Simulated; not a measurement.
# Cr_Si (−2) in a 72-atom cell of SiO2 (P3_121), part 2 of 2

How does the lattice of SiO2 (P3_121) respond to Cr_Si at charge −2, and which states lie at the filling edge? The model is a cell of 72 host atoms with 1 Si taken out and 1 Cr put in.

Plane-wave PAW DFT, r2SCAN; relaxation and single points of a defect supercell at fixed charge in a uniform background.

So far: The structure; Relaxation, r2SCAN.

**2. Relaxation, r2SCAN (continued)**

Level of this step: plane-wave PAW DFT, r2SCAN; relaxation of all atoms of a defect supercell at fixed charge in a uniform background; PAW set soft_1.

Relaxation path:

```tsv
step	energy less that of the first step (eV)	largest force component (eV/Å)
1	0.0000	6.8279
2	-3.2033	3.9496
3	-5.6707	1.0429
4	-6.3532	0.5057
5	-6.5028	0.4420
6	-6.5301	0.6447
7	-6.5695	0.2533
8	-6.5728	0.0959
9	-6.5744	0.0595
10	-6.5748	0.0050
11	-6.5748	0.0050
```

The atoms that moved most (Å, from the sites as typed, ahead of the random displacement, the mean shift of all atoms taken out):

```tsv
atom	dx	dy	dz	length
O14	0.152	0.465	0.055	0.492
O9	0.327	0.363	-0.054	0.491
O16	-0.333	-0.064	0.249	0.421
O4	0.112	-0.318	-0.249	0.419
O35	-0.214	0.089	0.188	0.298
O42	0.182	-0.140	-0.187	0.296
O40	0.169	-0.018	-0.107	0.201
O34	-0.101	0.137	0.107	0.201
```

The largest force component ends at 0.0050 eV/Å, within the tolerance of 0.02 eV/Å. The energy fell by 6.57 eV, counted from the randomly displaced start.

Neighbours of Cr10 at the end:

```tsv
atom	distance (Å)
O16	1.930
O4	1.931
O14	1.935
O9	1.935
Si12	3.042
Si2	3.043
Si30	3.101
Si38	3.102
```

**3. Single point on the relaxed structure**

The relaxed structure is kept and the sampling changed to a 2×2×2 shifted mesh. This run also reports how far each state near the gap is spread.

The sampling is now a 2×2×2 shifted mesh.

File qm2.point/input.yaml:

```yaml
crystal:
  checkpoint: "../qm2.relax.run"
  host: checkpoint
total_charge: -2
basis:
  ecutwfc: 500
  xc_grid: 2
hamiltonian:
  xc: r2scan
  pseudopotentials: { kind: paw, paw: { folder: soft_1 } }
kpoints:
  mp_grid: { grid: [2, 2, 2], shift: [0.5, 0.5, 0.5] }
scf:
  occupations: { method: fermi_dirac, width: 0.01 }
  max_iter: 80
output:
  forces: true
  eigenvalues: true
  charged_corrections:
    epsilon: [2.49, 2.49, 2.52]
    static_epsilon: [4.64, 4.64, 4.86]
    defect_position: [0.265514, 0.265514, 0.5]
  eigenstates: { localisation: true }
  populations: true
checkpoint:
  read: "../qm2.relax.run"
  write: "../qm2.point.run"
  compress: false
  write_wavefunctions: false
  write_every: 100000
```

Command:

```sh
dft run input.yaml --threads 4 --pin off --max-ram 15073MiB --backend cpu --events-out ev --progress --plain --runs-dir out
```

Numbers of over 12 decimals in the logs are rounded to 6 here.

Log:

```text
[...]
crystal.checkpoint: the structure is that of <dir>, a `relax` run, at its step 11: its result, under r2scan at a charge of -2 e; 72 atoms read, 0 with a starting moment; crystal.structure_sha256 for this input is
[...]
Crystal: 72 atoms, lattice volume = 908.797 Å³
Basis set: ecut = 500 eV, 23025 PW (Γ), exchange–correlation on 144×144×160 points (8 copies of the dense FFT grid, shifted against one another)
Bands: 270, of which v1, the nominal top of the filled ones, is band 198 counted from 1 (197 counted from 0)
Symmetry: 1 space group operations
[...]
k-points: 4 of 8 (time reversal used)
[...]
SCF iter   8: F=-45446.459889 eV  HF=-45446.459889 eV  |F-HF|=3.15e-8  |Δ(HF+E_count)|=   3.49e-8  Δρ=2.21e-6  dr2=4.48e-8  dr2_τ=2.82e-9  ethr=2.53e-11  ⟨swp⟩=11.2  Hψ=6055  notcnv=0
SCF 1 converged in 8 iterations: F = -45446.459889 eV  dr2 = 4.48e-8
[...]
SCF converged after 8 iterations
Free energy (F): -45446.459889 eV
[...]
Internal energy: -45446.459889 eV  (E = F + TS)
E sigma→0 (E₀):  -45446.459889 eV
Entropy (-TS):   -0.000000 eV (-0.000 meV/atom)
Fermi energy:    8.867160 eV
[...]
--- Forces (eV/Å), atoms counted from 1 ---
  atom   1  Si     0.00313274     0.00550166     0.00140699
  atom   2  Si    -0.07923592    -0.00938383    -0.02338504
  [... 1 atom left out ...]
  atom   4  O      0.05070474     0.03223612     0.06891095
  [... 4 atoms left out ...]
  atom   9  O     -0.06225407    -0.00979703     0.05269349
  atom  10  Cr     0.00756213     0.01078673    -0.00252634
  [... 1 atom left out ...]
  atom  12  Si     0.02967065    -0.07300727     0.02223779
  [... 1 atom left out ...]
  atom  14  O      0.02191442    -0.05909140    -0.05057511
  [... 1 atom left out ...]
  atom  16  O      0.00479757     0.05993483    -0.06831247
  [... 13 atoms left out ...]
  atom  30  Si    -0.02484067     0.01407335     0.04457023
  [... 1 atom left out ...]
  atom  32  O     -0.00624306     0.01935523     0.00589809
  [... 5 atoms left out ...]
  atom  38  Si     0.02507910    -0.01564966    -0.04164679
  [... 34 atoms left out ...]
  max |Σ_I F_I| component: 1.34e-3 eV/Å
[...]
F Makov-Payne    = n/a  (the rows are of the electrons' constant alone; dft place-levels tells what screens the charge)
[...]
--- Band table (eV) ---
[...]
[... further k-points left out ...]
--- Löwdin populations: 72 sites ---
  site symbol       q [e]
     0     Si      2.2100
     1     Si      2.2844
  [... 1 atom left out ...]
     3      O      6.8285
  [... 4 atoms left out ...]
     8      O      6.8350
     9     Cr     13.0612
  [... 1 atom left out ...]
    11     Si      2.2845
  [... 1 atom left out ...]
    13      O      6.8350
  [... 1 atom left out ...]
    15      O      6.8284
  [... 13 atoms left out ...]
    29     Si      2.2775
  [... 1 atom left out ...]
    31      O      6.8021
  [... 5 atoms left out ...]
    37     Si      2.2775
  [... 34 atoms left out ...]
  spilling = 0.013243 (of n_electrons = 396.000000)
```

Run time: 96 s. Hardware: 4 threads of Arm Neoverse V2, shared host; peak memory 5.6 GiB.

Under r2SCAN at a 2×2×2 shifted mesh the largest force component on this structure is 0.08 eV/Å.

States next to the filling edge at the first k-point, on the run's own zero (eigenstates.tsv). The participation number counts the atoms that a state is spread over, of 72; bands count from 0.

```tsv
spin	band	energy (eV)	occupation	participation	largest share on	share
both	192	2.610	2.00	4.5	O9	0.34
both	193	2.917	2.00	5.3	O14	0.30
both	194	3.019	2.00	4.0	O9	0.35
both	195	3.243	2.00	4.7	O4	0.31
both	196	8.195	2.00	1.5	Cr10	0.81
both	197	8.694	2.00	1.4	Cr10	0.83
both	198	9.438	0.00	56.3	Cr10	0.06
both	199	9.657	0.00	1.8	Cr10	0.74
both	200	9.714	0.00	1.7	Cr10	0.77
both	201	10.139	0.00	44.7	Cr10	0.08
both	202	10.200	0.00	49.0	O5	0.04
```

Under r2SCAN at the first k-point of a 2×2×2 shifted mesh, the highest filled state is spread over 1 of 72 atoms, and the lowest empty one, 0.74 eV above it, is spread over 56 of 72 atoms.

Löwdin populations of the atoms near the centre, and their excess over far atoms of the same element, which can also hold differences between inequivalent host sites (the log counts sites from 0):

```tsv
atom	distance from the centre (Å)	electrons	excess
Cr10	0.11	13.061	-
O16	1.86	6.828	0.028
O4	1.87	6.829	0.028
O14	2.01	6.835	0.035
O9	2.01	6.835	0.035
Si12	2.98	2.285	0.071
Si2	2.99	2.284	0.071
Si30	3.14	2.278	0.064
```

**4. Results**

- charge: −2
- total moment: none, the run has no spin polarisation
- energy over the lowest state of this charge, uncorrected: 2.47 eV
- energy gained in the first finished relaxation of this state as set up: 6.57 eV, from the randomly displaced start
- largest displacement from the ideal sites: 0.49 Å
- neighbours of Cr10: O 1.93, O 1.93, O 1.94, O 1.94, Si 3.04, Si 3.04, Si 3.10, Si 3.10 Å
- move of Cr10 off its site: 0.11 Å
- highest filled state at the first k-point: spread over 1 of 72 atoms
- lowest empty state at the first k-point: 0.74 eV above it, spread over 56 of 72 atoms

In words: At charge −2 the cell relaxes by 6.57 eV from its start (a figure that depends in part on that start) in its first finished relaxation; after the last one (r2SCAN) atoms stand up to 0.49 Å from the ideal sites; at the first k-point the highest filled state is spread over 1 of 72 atoms and the lowest empty one lies 0.74 eV above it. Another run of this charge, with another spin or start, lies 2.47 eV lower under r2SCAN at a 2×2×2 shifted mesh, so this is not the ground state. The energy fell by 6.575 eV from the randomly displaced start; against the sites as typed, O14 ends farthest off, by 0.49 Å, once the mean shift is taken out. Limits: r2SCAN makes the gap too small and tends to spread out bound carriers.

[Logs are printed without paths, hosts, clocks, repeated set-up lines and the standing remarks that a program may print on its own settings, such as how far it seeks lower states.]

[Hosts, paths, dates, database ids (printed as entryN), source tags and the programs' standing remarks are cut or masked in the printed files.]

[A defect's name tells the site on which it was built; relaxed atoms can leave that site.]

[For some hosts the program warned that the k-mesh of the response run may be too coarse for force constants and the static dielectric constant; such warnings are not shown here.]
